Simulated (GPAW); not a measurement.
# Local fields in the dielectric function of MgSe (Fm-3m), part 2 of 2

Aim: the dielectric function of MgSe (Fm-3m), with and without local fields.

GPAW 26.7.0; PBE and many-body steps on it, plane waves.

So far. Step 4 (ALDA response): The static value is 6.49. Step 5 (RPA response, local-field cutoff (8×8×8 mesh, 53 bands …): The static value is 6.12.

The database entry behind the starting cell differs from later determinations by our own check (0.1 to 0.3 % short, probably kX units), so it need not match the best structure at ambient conditions.

### Step 7. RPA response, scissors (8×8×8 mesh, 53 bands, screening to 50 eV, broadening 0.2 eV)

Level of this step: linear response, RPA, on PBE, plane waves, PAW (GPAW).

run.py reads:

```python
import json
import numpy as np
from gpaw.mpi import world
from gpaw.response.df import DielectricFunction

df = DielectricFunction('full.gpw',
    ecut=50,
    nbands=53,
    eta=0.2,
    frequencies={'type': 'nonlinear', 'domega0': 0.05, 'omega2': 10.0},
    intraband=False,
    eshift=1.0,
    txt='df.txt')
res = {'optical': {}, 'eels': []}
for d in 'x':
    y0, y = df.get_dielectric_function(direction=d, xc='RPA', filename=None)
    res['optical'][d] = [y0.real, y0.imag, y.real, y.imag]
res['w'] = df.get_frequencies()
for q_c in []:
    res['eels'].append(df.get_eels_spectrum(q_c=q_c, xc='RPA', filename=None))

if world.rank == 0:
    with open('result.json', 'w') as f:
        json.dump(res, f, default=lambda x: x.tolist())
```

Command:

```sh
$ mpirun -n 4 gpaw python run.py
```

Numbers of over 12 decimals in the logs are rounded to 6 here.

The program printed:

```text
Using integrator: PointIntegrator
NonLinearFrequencyDescriptor(from 0.000 to 131.609 eV, 409 points)
Nonperiodic BCs:  [False False False]
Using integrator: PointIntegrator
NonLinearFrequencyDescriptor(from 0.000 to 131.609 eV, 409 points)
Nonperiodic BCs:  [False False False]

Calculating chi0 body with:
    Ground state adapter containing:
    Number of spins: 1
    Number of kpoints: 512
    Number of irreducible kpoints: 29
    Number of completely occupied states: 8
    Number of partially occupied states: 8
    Occupied states memory: 0.9765625 M / cpu

[...]
Ground state adapter containing:
    Number of spins: 1
    Number of kpoints: 512
    Number of irreducible kpoints: 29
    Number of completely occupied states: 8
    Number of partially occupied states: 8
    Occupied states memory: 0.9765625 M / cpu

    Linear response parametrization:
    Number of frequency points: 409
    Planewave cutoff: 50.0
    Number of bands: 53
    Number of planewaves: 27
    Broadening (eta): 0.2
Integrating chi0 head and wings.

Symmetries of q_c:
    Direct symmetries (Uq -> q): 48
    Indirect symmetries (TUq -> q): 0
In total 48 allowed symmetries.

  [... matrices ...]
29 groups of equivalent kpoints. 94.3359375% reduction.

Integral kind: spectral function wings
```

The job ended after 3.4 s (4 MPI ranks of Arm Neoverse V2, shared host; peak memory 0.62 GiB).

This step gave:

- ε at zero frequency: 5.465
- the same without local fields: 6.235

The static value is 5.47.

### Step 8. RPA response, tetrahedron integration (8×8×8 mesh, 53 bands, screening to 50 eV, broadening 0.2 eV)

Changes to run.py since step 7:

```diff
@@ -11,3 +11,3 @@
     intraband=False,
-    eshift=1.0,
+    integrationmode='tetrahedron integration',
     txt='df.txt')
```

Command:

```sh
$ mpirun -n 4 gpaw python run.py
```

The program printed:

```text
Using integrator: TetrahedronIntegrator
NonLinearFrequencyDescriptor(from 0.000 to 131.609 eV, 409 points)
Nonperiodic BCs:  [False False False]
Using integrator: TetrahedronIntegrator
NonLinearFrequencyDescriptor(from 0.000 to 131.609 eV, 409 points)
Nonperiodic BCs:  [False False False]

Calculating chi0 body with:
    Ground state adapter containing:
    Number of spins: 1
    Number of kpoints: 512
    Number of irreducible kpoints: 29
    Number of completely occupied states: 8
    Number of partially occupied states: 8
    Occupied states memory: 0.9765625 M / cpu

[...]
Ground state adapter containing:
    Number of spins: 1
    Number of kpoints: 512
    Number of irreducible kpoints: 29
    Number of completely occupied states: 8
    Number of partially occupied states: 8
    Occupied states memory: 0.9765625 M / cpu

    Linear response parametrization:
    Number of frequency points: 409
    Planewave cutoff: 50.0
    Number of bands: 53
    Number of planewaves: 27
    Broadening (eta): 0.2
Integrating chi0 head and wings.

Symmetries of q_c:
    Direct symmetries (Uq -> q): 48
    Indirect symmetries (TUq -> q): 0
In total 48 allowed symmetries.

  [... matrices ...]
29 groups of equivalent kpoints. 94.3359375% reduction.
```

It took 4.4 s on 4 MPI ranks; peak memory 0.93 GiB; 17 s of CPU time.

Numbers from this step:

| Property | Result |
| --- | --- |
| ε at zero frequency | 6.163 |
| the same without local fields | 7.103 |

The static value is 6.16.

The ε₂ has structure finer than the step of the table below, so its rows give means over 1 eV, whole bins alone (the curve runs from 0 to 39.8 eV). Peaks (eV: height): xx, no local fields 5.2: 18.1, 7.0: 11.3; xx, local fields 5.4: 14.9, 7.4: 7.92.

RPA, broadening 0.2 eV. ε₂ against photon energy; means over each step:

```csv
photon energy (eV),"xx, no local fields","xx, local fields"
1,0.0858,0.0704
2,0.235,0.194
3,0.905,0.787
4,4.53,3.69
5,14.7,11.8
6,9.55,7.86
7,10.5,7.17
8,6.37,6.09
9,3.37,3.57
10,2.39,2.57
11,1.57,1.97
12,1.01,1.41
13,0.669,0.924
14,0.447,0.583
15,0.373,0.423
16,0.360,0.375
17,0.337,0.359
18,0.280,0.305
19,0.264,0.261
20,0.262,0.277
21,0.215,0.265
22,0.168,0.247
23,0.131,0.217
24,0.110,0.194
25,0.0918,0.175
26,0.0830,0.154
27,0.0799,0.170
28,0.0590,0.148
29,0.0558,0.122
30,0.0517,0.131
31,0.0388,0.117
32,0.0377,0.110
33,0.0317,0.107
34,0.0253,0.0835
35,0.0210,0.0725
36,0.0190,0.0609
37,0.0179,0.0553
38,0.0161,0.0463
39,0.0141,0.0379
```

### Step 9. RPA response, more bands than the file holds (8×8×8 mesh, 159 bands, screening to 30 eV, broadening 0.2 eV)

Changes to run.py since step 8:

```diff
@@ -6,4 +6,4 @@
 df = DielectricFunction('full.gpw',
-    ecut=50,
-    nbands=53,
+    ecut=30,
+    nbands=159,
     eta=0.2,
@@ -11,3 +11,2 @@
     intraband=False,
-    integrationmode='tetrahedron integration',
     txt='df.txt')
```

Command:

```sh
$ mpirun -n 4 gpaw python run.py
```

The program printed:

```text

--- the script ended with ---
AssertionError: (159, 61)
```

Run time: 12 s. Hardware: 4 MPI ranks; peak memory 0.55 GiB.

The run stopped with an error after 12 s.

The fault put into this input: more bands than the file holds.

### Step 10. The runs together

Times are wall times on 4 MPI ranks of Arm Neoverse V2, shared host, good to a factor of about two.

```csv
run,ε(0),without local fields,time
RPA response,6.20,7.16,8.6 s
ALDA response,6.49,7.16,4.6 s
"RPA response, local-field cutoff (8×8×8 mesh, 53 bands, screening to 100 eV, broadening 0.2 eV)",6.12,7.16,5.7 s
"RPA response, fewer bands (8×8×8 mesh, 10 bands, screening to 50 eV, broadening 0.2 eV)",5.65,6.17,2.8 s
"RPA response, scissors (8×8×8 mesh, 53 bands, screening to 50 eV, broadening 0.2 eV)",5.47,6.24,3.4 s
"RPA response, tetrahedron integration (8×8×8 mesh, 53 bands, screening to 50 eV, broadening 0.2 eV)",6.16,7.10,4.4 s
```

### Step 11. Results

| Property | Result |
| --- | --- |
| RPA response | ε(0) 6.20 |
| ALDA response | ε(0) 6.49 |
| RPA response, local-field cutoff (8×8×8 mesh, 53 bands, screening to 100 eV, broadening 0.2 eV) | ε(0) 6.12 |
| RPA response, fewer bands (8×8×8 mesh, 10 bands, screening to 50 eV, broadening 0.2 eV) | ε(0) 5.65 |
| RPA response, scissors (8×8×8 mesh, 53 bands, screening to 50 eV, broadening 0.2 eV) | ε(0) 5.47 |
| RPA response, tetrahedron integration (8×8×8 mesh, 53 bands, screening to 50 eV, broadening 0.2 eV) | ε(0) 6.16 |

What this shows: In the optical limit the electronic ε(0) is 6.20, against 7.16 without local fields. ALDA response: ε(0) = 6.49. RPA response, local-field cutoff (8×8×8 mesh, 53 bands, screening to 100 eV, broadening 0.2 eV): ε(0) = 6.12. RPA response, fewer bands (8×8×8 mesh, 10 bands, screening to 50 eV, broadening 0.2 eV): ε(0) = 5.65. RPA response, scissors (8×8×8 mesh, 53 bands, screening to 50 eV, broadening 0.2 eV): ε(0) = 5.47. RPA response, tetrahedron integration (8×8×8 mesh, 53 bands, screening to 50 eV, broadening 0.2 eV): ε(0) = 6.16. ε(0) converges slowly with a Γ-centred mesh, and this one is not shown settled. Unless a shift is named, the levels are those of the density functional, and only a kernel with a long-range part can bind an exciton.

[Paths, hosts, dates, memory and timing lines, banners, echoed tables and standing remarks are left out of the program output.]

[Logs are printed without paths, hosts, clocks, repeated set-up lines and the standing remarks that a program may print on its own settings, such as how far it seeks lower states.]

[Runs of the session that timed out or met a known fault of the program may be left out.]

[Hosts, paths, dates, database ids (printed as entryN), source tags and the programs' standing remarks are cut or masked in the printed files.]
